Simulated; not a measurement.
# Preparing Li2Se (Fm-3m) as a host crystal, part 2 of 3

Before any defect goes in: Li2Se (Fm-3m) at rest, and how it screens a charge.

Plane-wave PAW DFT, PBE; relaxation of the host's cell and atoms; PAW set soft_1 (the session's first sound run).

So far, mean electronic dielectric tensor: step 3 (dielectric tensors of the host) 4.40.

## (4) Defect free supercell relaxed in its symmetry

This cell, the one that will hold the defects, is built from the relaxed host. Symmetry fixes every atom, so this run gives the energy of the symmetric cell at the supercell's k-points, the reference for the test of stability.

This step: plane-wave PAW DFT, PBE; relaxation of the defect-free supercell in its symmetry; PAW set soft_1.

System of this step: Li2Se (Fm-3m). The cell holds 48 atoms: 32 Li and 16 Se. Its edges and angles: a = 10.404 Å, b = 10.404 Å, c = 10.404 Å, α = 109.5°, β = 109.5°, γ = 109.5°.

Input file pristine.symmetric/input.yaml:

```yaml
crystal:
  lattice:
    - [-6.0065248453, 6.0065248453, 6.0065248453]
    - [6.0065248453, -6.0065248453, 6.0065248453]
    - [6.0065248453, 6.0065248453, -6.0065248453]
  atoms:
    - { symbol: Li, position: [0.0, 0.0, 0.25] }
    - { symbol: Li, position: [0.0, 0.25, 0.0] }
    - { symbol: Li, position: [0.0, 0.5, 0.75] }
    - { symbol: Li, position: [0.0, 0.75, 0.5] }
    - { symbol: Li, position: [0.25, 0.0, 0.0] }
    - { symbol: Li, position: [0.25, 0.25, 0.75] }
    - { symbol: Li, position: [0.25, 0.5, 0.5] }
    - { symbol: Li, position: [0.25, 0.75, 0.25] }
    - { symbol: Li, position: [0.5, 0.0, 0.75] }
    - { symbol: Li, position: [0.5, 0.25, 0.5] }
    - { symbol: Li, position: [0.5, 0.5, 0.25] }
    - { symbol: Li, position: [0.5, 0.75, 0.0] }
    - { symbol: Li, position: [0.75, 0.0, 0.5] }
    - { symbol: Li, position: [0.75, 0.25, 0.25] }
    - { symbol: Li, position: [0.75, 0.5, 0.0] }
    - { symbol: Li, position: [0.75, 0.75, 0.75] }
    - { symbol: Li, position: [0.0, 0.0, 0.75] }
    - { symbol: Li, position: [0.0, 0.25, 0.5] }
    - { symbol: Li, position: [0.0, 0.5, 0.25] }
    - { symbol: Li, position: [0.0, 0.75, 0.0] }
    - { symbol: Li, position: [0.25, 0.0, 0.5] }
    - { symbol: Li, position: [0.25, 0.25, 0.25] }
    - { symbol: Li, position: [0.25, 0.5, 0.0] }
    - { symbol: Li, position: [0.25, 0.75, 0.75] }
    - { symbol: Li, position: [0.5, 0.0, 0.25] }
    - { symbol: Li, position: [0.5, 0.25, 0.0] }
    - { symbol: Li, position: [0.5, 0.5, 0.75] }
    - { symbol: Li, position: [0.5, 0.75, 0.5] }
    - { symbol: Li, position: [0.75, 0.0, 0.0] }
    - { symbol: Li, position: [0.75, 0.25, 0.75] }
    - { symbol: Li, position: [0.75, 0.5, 0.5] }
    - { symbol: Li, position: [0.75, 0.75, 0.25] }
    - { symbol: Se, position: [0.0, 0.0, 0.0] }
    - { symbol: Se, position: [0.0, 0.25, 0.75] }
    - { symbol: Se, position: [0.0, 0.5, 0.5] }
    - { symbol: Se, position: [0.0, 0.75, 0.25] }
    - { symbol: Se, position: [0.25, 0.0, 0.75] }
    - { symbol: Se, position: [0.25, 0.25, 0.5] }
    - { symbol: Se, position: [0.25, 0.5, 0.25] }
    - { symbol: Se, position: [0.25, 0.75, 0.0] }
    - { symbol: Se, position: [0.5, 0.0, 0.5] }
    - { symbol: Se, position: [0.5, 0.25, 0.25] }
    - { symbol: Se, position: [0.5, 0.5, 0.0] }
    - { symbol: Se, position: [0.5, 0.75, 0.75] }
    - { symbol: Se, position: [0.75, 0.0, 0.25] }
    - { symbol: Se, position: [0.75, 0.25, 0.0] }
    - { symbol: Se, position: [0.75, 0.5, 0.75] }
    - { symbol: Se, position: [0.75, 0.75, 0.5] }
basis:
  ecutwfc: 420
  xc_grid: 2
hamiltonian:
  xc: pbe
  pseudopotentials: { kind: paw, paw: { folder: soft_1 } }
kpoints:
  mp_grid: { grid: [1, 1, 1] }
scf:
  occupations: { method: fermi_dirac, width: 0.01 }
  max_iter: 100
  lower_state_search: "off"
output:
  forces: true
relax:
  f_tol: 0.015
  max_steps: 60
  escape_saddle: false
checkpoint:
  write: "../pristine.symmetric.run"
  compress: false
  write_wavefunctions: false
  write_every: 100000
```

Launch:

```
> dft run input.yaml --threads 8 --pin off --max-ram 17899MiB --backend cpu --events-out ev --progress --plain --runs-dir out
```

Numbers of over 12 decimals in the logs are rounded to 6 here.

Output:

```text
[...]
Crystal: 48 atoms, lattice volume = 866.822 Å³
Basis set: ecut = 420 eV, 16949 PW (Γ), exchange–correlation on 144×144×144 points (8 copies of the dense FFT grid, shifted against one another)
Bands: 224, of which v1, the nominal top of the filled ones, is band 176 counted from 1 (175 counted from 0)
Symmetry: 768 space group operations
[...]
k-points: 1
[...]
SCF iter   1: F=—  HF=-94115.517526 eV  |F-HF|=—  |Δ(HF+E_count)|=         —  Δρ=3.20e-2  dr2=5.04e0  ethr=3.10e-3  ⟨swp⟩=6.0  Hψ=829  notcnv=0  defer=12
[...]
SCF iter   8: F=-94115.525718 eV  HF=-94115.525718 eV  |F-HF|=7.81e-8  |Δ(HF+E_count)|=   4.19e-6  Δρ=1.74e-6  dr2=2.07e-8  ethr=2.84e-11  ⟨swp⟩=4.0  Hψ=628  notcnv=0
SCF 1 converged in 8 iterations: F = -94115.525718 eV  dr2 = 2.07e-8
[...]
relax step   1: F+E_penalty+E_count = -94115.52571799 eV  Δ(F+E_penalty+E_count) = +0.000e0 eV  max|allowed force component| = 1.340e-24 eV/Å  Δτ_max = 0.0000 Å  (8 SCF iters, accepted)
SCF converged after 8 iterations
Free energy (F): -94115.525718 eV
[...]
Internal energy: -94115.525718 eV  (E = F + TS)
E sigma→0 (E₀):  -94115.525718 eV
Fermi energy:    4.717631 eV
[...]
--- Relaxed structure (1 steps of the walk, 1 accepted, 0 SCFs on fresh bases) ---
  F+E_penalty+E_count = -94115.52571799 eV   max|allowed force component| = 1.340e-24 eV/Å
  atoms:
    - { symbol: Li, position: [0.0, 0.0, 0.25] }
    - { symbol: Li, position: [0.0, 0.25, 0.0] }
    - { symbol: Li, position: [0.0, 0.500000, 0.750000] }
    - { symbol: Li, position: [0.0, 0.750000, 0.500000] }
    - { symbol: Li, position: [0.25, 0.0, 0.0] }
    - { symbol: Li, position: [0.250000, 0.250000, 0.75] }
    - { symbol: Li, position: [0.25, 0.5, 0.5] }
    - { symbol: Li, position: [0.250000, 0.75, 0.250000] }
    - { symbol: Li, position: [0.500000, 0.0, 0.750000] }
    - { symbol: Li, position: [0.5, 0.25, 0.5] }
    - { symbol: Li, position: [0.5, 0.5, 0.25] }
    - { symbol: Li, position: [0.500000, 0.750000, 0.0] }
    - { symbol: Li, position: [0.750000, 0.0, 0.500000] }
    - { symbol: Li, position: [0.75, 0.250000, 0.250000] }
    - { symbol: Li, position: [0.750000, 0.500000, 0.0] }
    - { symbol: Li, position: [0.75, 0.75, 0.75] }
    - { symbol: Li, position: [0.0, 0.0, 0.75] }
    - { symbol: Li, position: [0.0, 0.25, 0.5] }
    - { symbol: Li, position: [0.0, 0.5, 0.25] }
    - { symbol: Li, position: [0.0, 0.75, 0.0] }
    - { symbol: Li, position: [0.25, 0.0, 0.5] }
    - { symbol: Li, position: [0.25, 0.25, 0.25] }
    - { symbol: Li, position: [0.25, 0.5, 0.0] }
    - { symbol: Li, position: [0.250000, 0.750000, 0.750000] }
    - { symbol: Li, position: [0.5, 0.0, 0.25] }
    - { symbol: Li, position: [0.5, 0.25, 0.0] }
    - { symbol: Li, position: [0.5, 0.5, 0.75] }
    - { symbol: Li, position: [0.500000, 0.750000, 0.5] }
    - { symbol: Li, position: [0.75, 0.0, 0.0] }
    - { symbol: Li, position: [0.750000, 0.250000, 0.750000] }
    - { symbol: Li, position: [0.750000, 0.500000, 0.5] }
    - { symbol: Li, position: [0.750000, 0.750000, 0.25] }
    - { symbol: Se, position: [0.0, 0.0, 0.0] }
    - { symbol: Se, position: [0.0, 0.250000, 0.75] }
    - { symbol: Se, position: [0.0, 0.5, 0.5] }
    - { symbol: Se, position: [0.0, 0.75, 0.250000] }
    - { symbol: Se, position: [0.250000, 0.0, 0.75] }
    - { symbol: Se, position: [0.25, 0.25, 0.5] }
    - { symbol: Se, position: [0.250000, 0.5, 0.25] }
    - { symbol: Se, position: [0.250000, 0.75, 0.0] }
    - { symbol: Se, position: [0.5, 0.0, 0.5] }
    - { symbol: Se, position: [0.5, 0.250000, 0.25] }
    - { symbol: Se, position: [0.5, 0.5, 0.0] }
    - { symbol: Se, position: [0.5, 0.750000, 0.750000] }
    - { symbol: Se, position: [0.75, 0.0, 0.250000] }
    - { symbol: Se, position: [0.75, 0.250000, 0.0] }
    - { symbol: Se, position: [0.750000, 0.5, 0.750000] }
    - { symbol: Se, position: [0.750000, 0.750000, 0.5] }
```

The job ended after 1.9 s (8 threads of Intel Xeon at 2.60GHz (Ice Lake), shared host; peak memory 1 GiB).

The forces vanish from the start, and no atom moves.

## (5) Defect free supercell relaxed from displaced atoms

This step: plane-wave PAW DFT, PBE; relaxation of the defect-free supercell from random displacements, a test of the host's stability; PAW set soft_1.

pristine.rattled/input.yaml, as its differences from pristine.symmetric/input.yaml of step 4:

```diff
@@ -70,6 +70,6 @@
   f_tol: 0.015
-  max_steps: 60
-  escape_saddle: false
+  max_steps: 120
+  random_displacement: { amplitude: 0.06, seed: 6330 }
 checkpoint:
-  write: "../pristine.symmetric.run"
+  write: "../pristine.rattled.run"
   compress: false
```

Output:

```text
[...]
Crystal: 48 atoms, lattice volume = 866.822 Å³
Basis set: ecut = 420 eV, 16949 PW (Γ), exchange–correlation on 144×144×144 points (8 copies of the dense FFT grid, shifted against one another)
Bands: 224, of which v1, the nominal top of the filled ones, is band 176 counted from 1 (175 counted from 0)
Symmetry: 1 space group operations
k-points: 1
[...]
SCF iter   1: F=—  HF=-94115.312274 eV  |F-HF|=—  |Δ(HF+E_count)|=         —  Δρ=3.21e-2  dr2=5.17e0  ethr=3.10e-3  ⟨swp⟩=8.0  Hψ=932  notcnv=0  defer=14
[...]
SCF iter   8: F=-94115.263538 eV  HF=-94115.263538 eV  |F-HF|=9.64e-8  |Δ(HF+E_count)|=   9.64e-6  Δρ=3.28e-6  dr2=1.22e-7  ethr=7.98e-10  ⟨swp⟩=2.0  Hψ=698  notcnv=0
SCF 1 converged in 8 iterations: F = -94115.263538 eV  dr2 = 1.22e-7
[...]
relax step   1: F+E_penalty+E_count = -94115.26353848 eV  Δ(F+E_penalty+E_count) = +0.000e0 eV  max|allowed force component| = 3.276e-1 eV/Å  Δτ_max = 0.0000 Å  (8 SCF iters, dr2 threshold 5.63e-6 eV, accepted)
[...]
relax step   2: F+E_penalty+E_count = -94115.41407324 eV  Δ(F+E_penalty+E_count) = -1.505e-1 eV  max|allowed force component| = 2.201e-1 eV/Å  Δτ_max = 0.1342 Å  (6 SCF iters, dr2 threshold 6.71e-6 eV, accepted)
relax step   3: F+E_penalty+E_count = -94115.52545796 eV  Δ(F+E_penalty+E_count) = -1.114e-1 eV  max|allowed force component| = 6.993e-3 eV/Å  Δτ_max = 0.0799 Å  (6 SCF iters, dr2 threshold 3.03e-6 eV, accepted)
[...]
SCF iter   3: F=-94115.525458 eV  HF=-94115.525458 eV  |F-HF|=1.37e-9  |Δ(HF+E_count)|=   1.98e-7  Δρ=1.31e-6  dr2=2.39e-8  ethr=2.84e-11  ⟨swp⟩=4.0  Hψ=660  notcnv=0
SCF 4 converged in 3 iterations: F = -94115.525458 eV  dr2 = 2.39e-8
relax step   4: F+E_penalty+E_count = -94115.52545808 eV  Δ(F+E_penalty+E_count) = -1.126e-7 eV  max|allowed force component| = 6.961e-3 eV/Å  Δτ_max = 0.0000 Å  (3 SCF iters, accepted)
SCF converged after 3 iterations
Free energy (F): -94115.525458 eV
[...]
Internal energy: -94115.525458 eV  (E = F + TS)
E sigma→0 (E₀):  -94115.525458 eV
Fermi energy:    4.717627 eV
[...]
--- Forces (eV/Å), atoms counted from 1 ---
  atom   1  Li    -0.00282080    -0.00135251     0.00083041
  atom   2  Li    -0.00131700    -0.00118606     0.00347006
  atom   3  Li    -0.00107162    -0.00441252     0.00004516
  atom   4  Li    -0.00005489    -0.00439636    -0.00127193
  atom   5  Li     0.00069766     0.00525517    -0.00316824
  atom   6  Li     0.00238457     0.00177200     0.00117507
  atom   7  Li    -0.00220878    -0.00539359    -0.00477716
  atom   8  Li     0.00067378     0.00364565     0.00233984
  atom   9  Li     0.00696092     0.00092598    -0.00031064
  atom  10  Li     0.00124944     0.00112099    -0.00308706
  atom  11  Li     0.00076912    -0.00572340    -0.00176366
  atom  12  Li     0.00056241    -0.00308752     0.00328815
  atom  13  Li    -0.00142043     0.00177456    -0.00155542
  atom  14  Li    -0.00388186    -0.00160968    -0.00356166
  atom  15  Li    -0.00392451    -0.00558236    -0.00012758
  atom  16  Li    -0.00371226     0.00404954     0.00110137
  atom  17  Li     0.00207590    -0.00671111    -0.00110868
  atom  18  Li     0.00010421     0.00028080    -0.00149222
  atom  19  Li     0.00213244     0.00040951     0.00135208
  atom  20  Li     0.00038820    -0.00100001     0.00179665
  atom  21  Li    -0.00330893    -0.00044816    -0.00402648
  atom  22  Li     0.00210846    -0.00206850    -0.00343828
  atom  23  Li    -0.00440362     0.00440710    -0.00275404
  atom  24  Li    -0.00198227    -0.00400886    -0.00426720
  atom  25  Li    -0.00239043    -0.00270409    -0.00182930
  atom  26  Li     0.00028328     0.00143255     0.00355837
  atom  27  Li    -0.00192826    -0.00122872     0.00247047
  atom  28  Li     0.00128781     0.00008253    -0.00231245
  atom  29  Li    -0.00241393    -0.00053121     0.00106647
  atom  30  Li     0.00249318     0.00347245     0.00040284
  atom  31  Li     0.00069703     0.00089044     0.00292516
  atom  32  Li    -0.00139056     0.00176335    -0.00075311
  atom  33  Se    -0.00236529     0.00004795     0.00063999
  atom  34  Se    -0.00005544     0.00111449     0.00185222
  atom  35  Se    -0.00042712    -0.00076918    -0.00099418
  atom  36  Se     0.00041249     0.00177725    -0.00229117
  atom  37  Se     0.00118163     0.00418048     0.00181176
  atom  38  Se     0.00130452     0.00410139     0.00024251
  atom  39  Se     0.00081137    -0.00096886     0.00006985
  atom  40  Se    -0.00283026     0.00232291    -0.00427415
  atom  41  Se     0.00249973     0.00304740     0.00442533
  atom  42  Se     0.00513134     0.00324953     0.00055460
  atom  43  Se     0.00495413    -0.00016648     0.00673948
  atom  44  Se     0.00272173    -0.00267826     0.00094984
  atom  45  Se     0.00176769     0.00296304     0.00261671
  atom  46  Se    -0.00023761     0.00344865     0.00326128
  atom  47  Se    -0.00075015     0.00055020     0.00037859
  atom  48  Se    -0.00076559    -0.00207175    -0.00020675
  max |Σ_I F_I| component: 1.33e-5 eV/Å
--- Relaxed structure (4 steps of the walk, 4 accepted, 0 SCFs on fresh bases) ---
  F+E_penalty+E_count = -94115.52545808 eV   max|allowed force component| = 6.961e-3 eV/Å
  atoms:
    - { symbol: Li, position: [-0.000558, -0.000138, 0.250046] }
    - { symbol: Li, position: [-0.000750, 0.249593, -8.871221218514913e-5] }
    - { symbol: Li, position: [-0.000347, 0.499867, 0.750155] }
    - { symbol: Li, position: [-0.000272, 0.749705, 0.499982] }
    - { symbol: Li, position: [0.249265, -0.000207, -0.000433] }
    - { symbol: Li, position: [0.249131, 0.249515, 0.749584] }
    - { symbol: Li, position: [0.249987, 0.500085, 0.500166] }
    - { symbol: Li, position: [0.249129, 0.749576, 0.249630] }
    - { symbol: Li, position: [0.499401, -0.000703, 0.749354] }
    - { symbol: Li, position: [0.499515, 0.249842, 0.499695] }
    - { symbol: Li, position: [0.499821, 0.499729, 0.250041] }
    - { symbol: Li, position: [0.499431, 0.749444, 4.4061639713210976e-5] }
    - { symbol: Li, position: [0.749507, -0.000156, 0.499900] }
    - { symbol: Li, position: [0.749734, 0.250118, 0.250107] }
    - { symbol: Li, position: [0.749610, 0.499791, 0.000277] }
    - { symbol: Li, position: [0.749309, 0.749834, 0.749924] }
    - { symbol: Li, position: [-0.000313, -0.000314, 0.750059] }
    - { symbol: Li, position: [-0.000479, 0.249898, 0.499895] }
    - { symbol: Li, position: [-0.000526, 0.499552, 0.249819] }
    - { symbol: Li, position: [-0.000658, 0.749737, -0.000107] }
    - { symbol: Li, position: [0.249611, 6.496300362091034e-5, 0.499858] }
    - { symbol: Li, position: [0.249649, 0.249785, 0.249766] }
    - { symbol: Li, position: [0.249336, 0.499927, -0.000109] }
    - { symbol: Li, position: [0.249953, 0.750025, 0.750211] }
    - { symbol: Li, position: [0.499571, -0.000121, 0.249932] }
    - { symbol: Li, position: [0.499130, 0.249305, -0.000476] }
    - { symbol: Li, position: [0.499452, 0.499549, 0.750103] }
    - { symbol: Li, position: [0.499591, 0.749678, 0.499648] }
    - { symbol: Li, position: [0.749324, -0.000221, 6.563209869575592e-5] }
    - { symbol: Li, position: [0.749157, 0.249585, 0.749568] }
    - { symbol: Li, position: [0.749503, 0.499691, 0.499986] }
    - { symbol: Li, position: [0.749409, 0.749763, 0.249906] }
    - { symbol: Se, position: [-0.000586, -0.000206, -2.2770651497074524e-5] }
    - { symbol: Se, position: [-0.000671, 0.249681, 0.749864] }
    - { symbol: Se, position: [-0.000295, 0.499865, 0.500047] }
    - { symbol: Se, position: [-0.000578, 0.749760, 0.249860] }
    - { symbol: Se, position: [0.249371, -0.000394, 0.749596] }
    - { symbol: Se, position: [0.249433, 0.249794, 0.499739] }
    - { symbol: Se, position: [0.249532, 0.499733, 0.249846] }
    - { symbol: Se, position: [0.249509, 0.749987, -0.000101] }
    - { symbol: Se, position: [0.499226, -0.000477, 0.499581] }
    - { symbol: Se, position: [0.499466, 0.249626, 0.249667] }
    - { symbol: Se, position: [0.499212, 0.499361, -0.000203] }
    - { symbol: Se, position: [0.499611, 0.749647, 0.749976] }
    - { symbol: Se, position: [0.749352, -0.000309, 0.249864] }
    - { symbol: Se, position: [0.749207, 0.249552, -0.000288] }
    - { symbol: Se, position: [0.749413, 0.499715, 0.749926] }
    - { symbol: Se, position: [0.749635, 0.749777, 0.499999] }
```

The job ended after 6.4 s (8 threads; peak memory 1 GiB).

The steps of the relaxation:

```
step  energy less that of the first step (eV)  largest force component (eV/Å)
   1                                   0.0000                          0.3276
   2                                  -0.1505                          0.2201
   3                                  -0.2619                          0.0070
   4                                  -0.2619                          0.0070
```

The relaxation ends 5.5 meV an atom lower than the displaced start, with a largest force component of 0.0070 eV/Å.

## (6) Host on a dense mesh

This step: plane-wave PAW DFT, PBE; single point of the defect-free host, a test of the k-point sampling; PAW set soft_1.

System of this step: Li2Se (Fm-3m). Symmetry: Fm-3m, No. 225, cubic system. Conventional cell: a = 6.007 Å, b = 6.007 Å, c = 6.007 Å, α = 90.00°, β = 90.00°, γ = 90.00°. Nearest to Li lie 4 Se at 2.60 Å. Nearest to Se lie 8 Li at 2.60 Å. Farther neighbours and most contacts between anions are not listed.

Input file dense/input.yaml:

```yaml
crystal:
  lattice:
    - [0.0, 3.0032624226, 3.0032624226]
    - [3.0032624226, 0.0, 3.0032624226]
    - [3.0032624226, 3.0032624226, 0.0]
  atoms:
    - { symbol: Li, position: [0.75, 0.75, 0.75] }
    - { symbol: Li, position: [0.25, 0.25, 0.25] }
    - { symbol: Se, position: [0.0, 0.0, 0.0] }
basis:
  ecutwfc: 420
  xc_grid: 2
hamiltonian:
  xc: pbe
  pseudopotentials: { kind: paw, paw: { folder: soft_1 } }
kpoints:
  mp_grid: { grid: [8, 8, 8] }
scf:
  occupations: { method: fermi_dirac, width: 0.01 }
  max_iter: 100
  lower_state_search: "off"
checkpoint:
  write: "../dense.run"
  compress: false
  write_wavefunctions: false
  write_every: 100000
```

Output:

```text
[...]
Crystal: 3 atoms, lattice volume = 54.176 Å³
Basis set: ecut = 420 eV, 1067 PW (Γ), exchange–correlation on 60×60×60 points (8 copies of the dense FFT grid, shifted against one another)
Bands: 15, of which v1, the nominal top of the filled ones, is band 11 counted from 1 (10 counted from 0)
Symmetry: 48 space group operations
[...]
k-points: 29 of 512
[...]
SCF iter   1: F=—  HF=-5882.281660 eV  |F-HF|=—  |Δ(HF+E_count)|=         —  Δρ=3.18e-2  dr2=3.05e-1  ethr=3.10e-3  ⟨swp⟩=5.5  Hψ=1984  notcnv=0
[...]
SCF iter   6: F=-5882.276492 eV  HF=-5882.276492 eV  |F-HF|=2.86e-8  |Δ(HF+E_count)|=   1.02e-5  Δρ=1.41e-5  dr2=8.43e-8  ethr=4.55e-10  ⟨swp⟩=1.0  Hψ=1102  notcnv=0
SCF 1 converged in 6 iterations: F = -5882.276492 eV  dr2 = 8.43e-8
[...]
SCF converged after 6 iterations
Free energy (F): -5882.276492 eV
[...]
Internal energy: -5882.276492 eV  (E = F + TS)
E sigma→0 (E₀):  -5882.276492 eV
Fermi energy:    4.690625 eV
[...]
```

It took 0.32 s on 8 threads; peak memory 0.39 GiB; 1.3 s of CPU time.

[end of part 2 of 3]

[Logs are printed without paths, hosts, clocks, repeated set-up lines and the standing remarks that a program may print on its own settings, such as how far it seeks lower states.]

[Hosts, paths, dates, database ids (printed as entryN), source tags and the programs' standing remarks are cut or masked in the printed files.]

[Runs of the host that timed out are not shown.]

[For some hosts the program warned that the k-mesh of the response run may be too coarse for force constants and the static dielectric constant; such warnings are not always shown.]
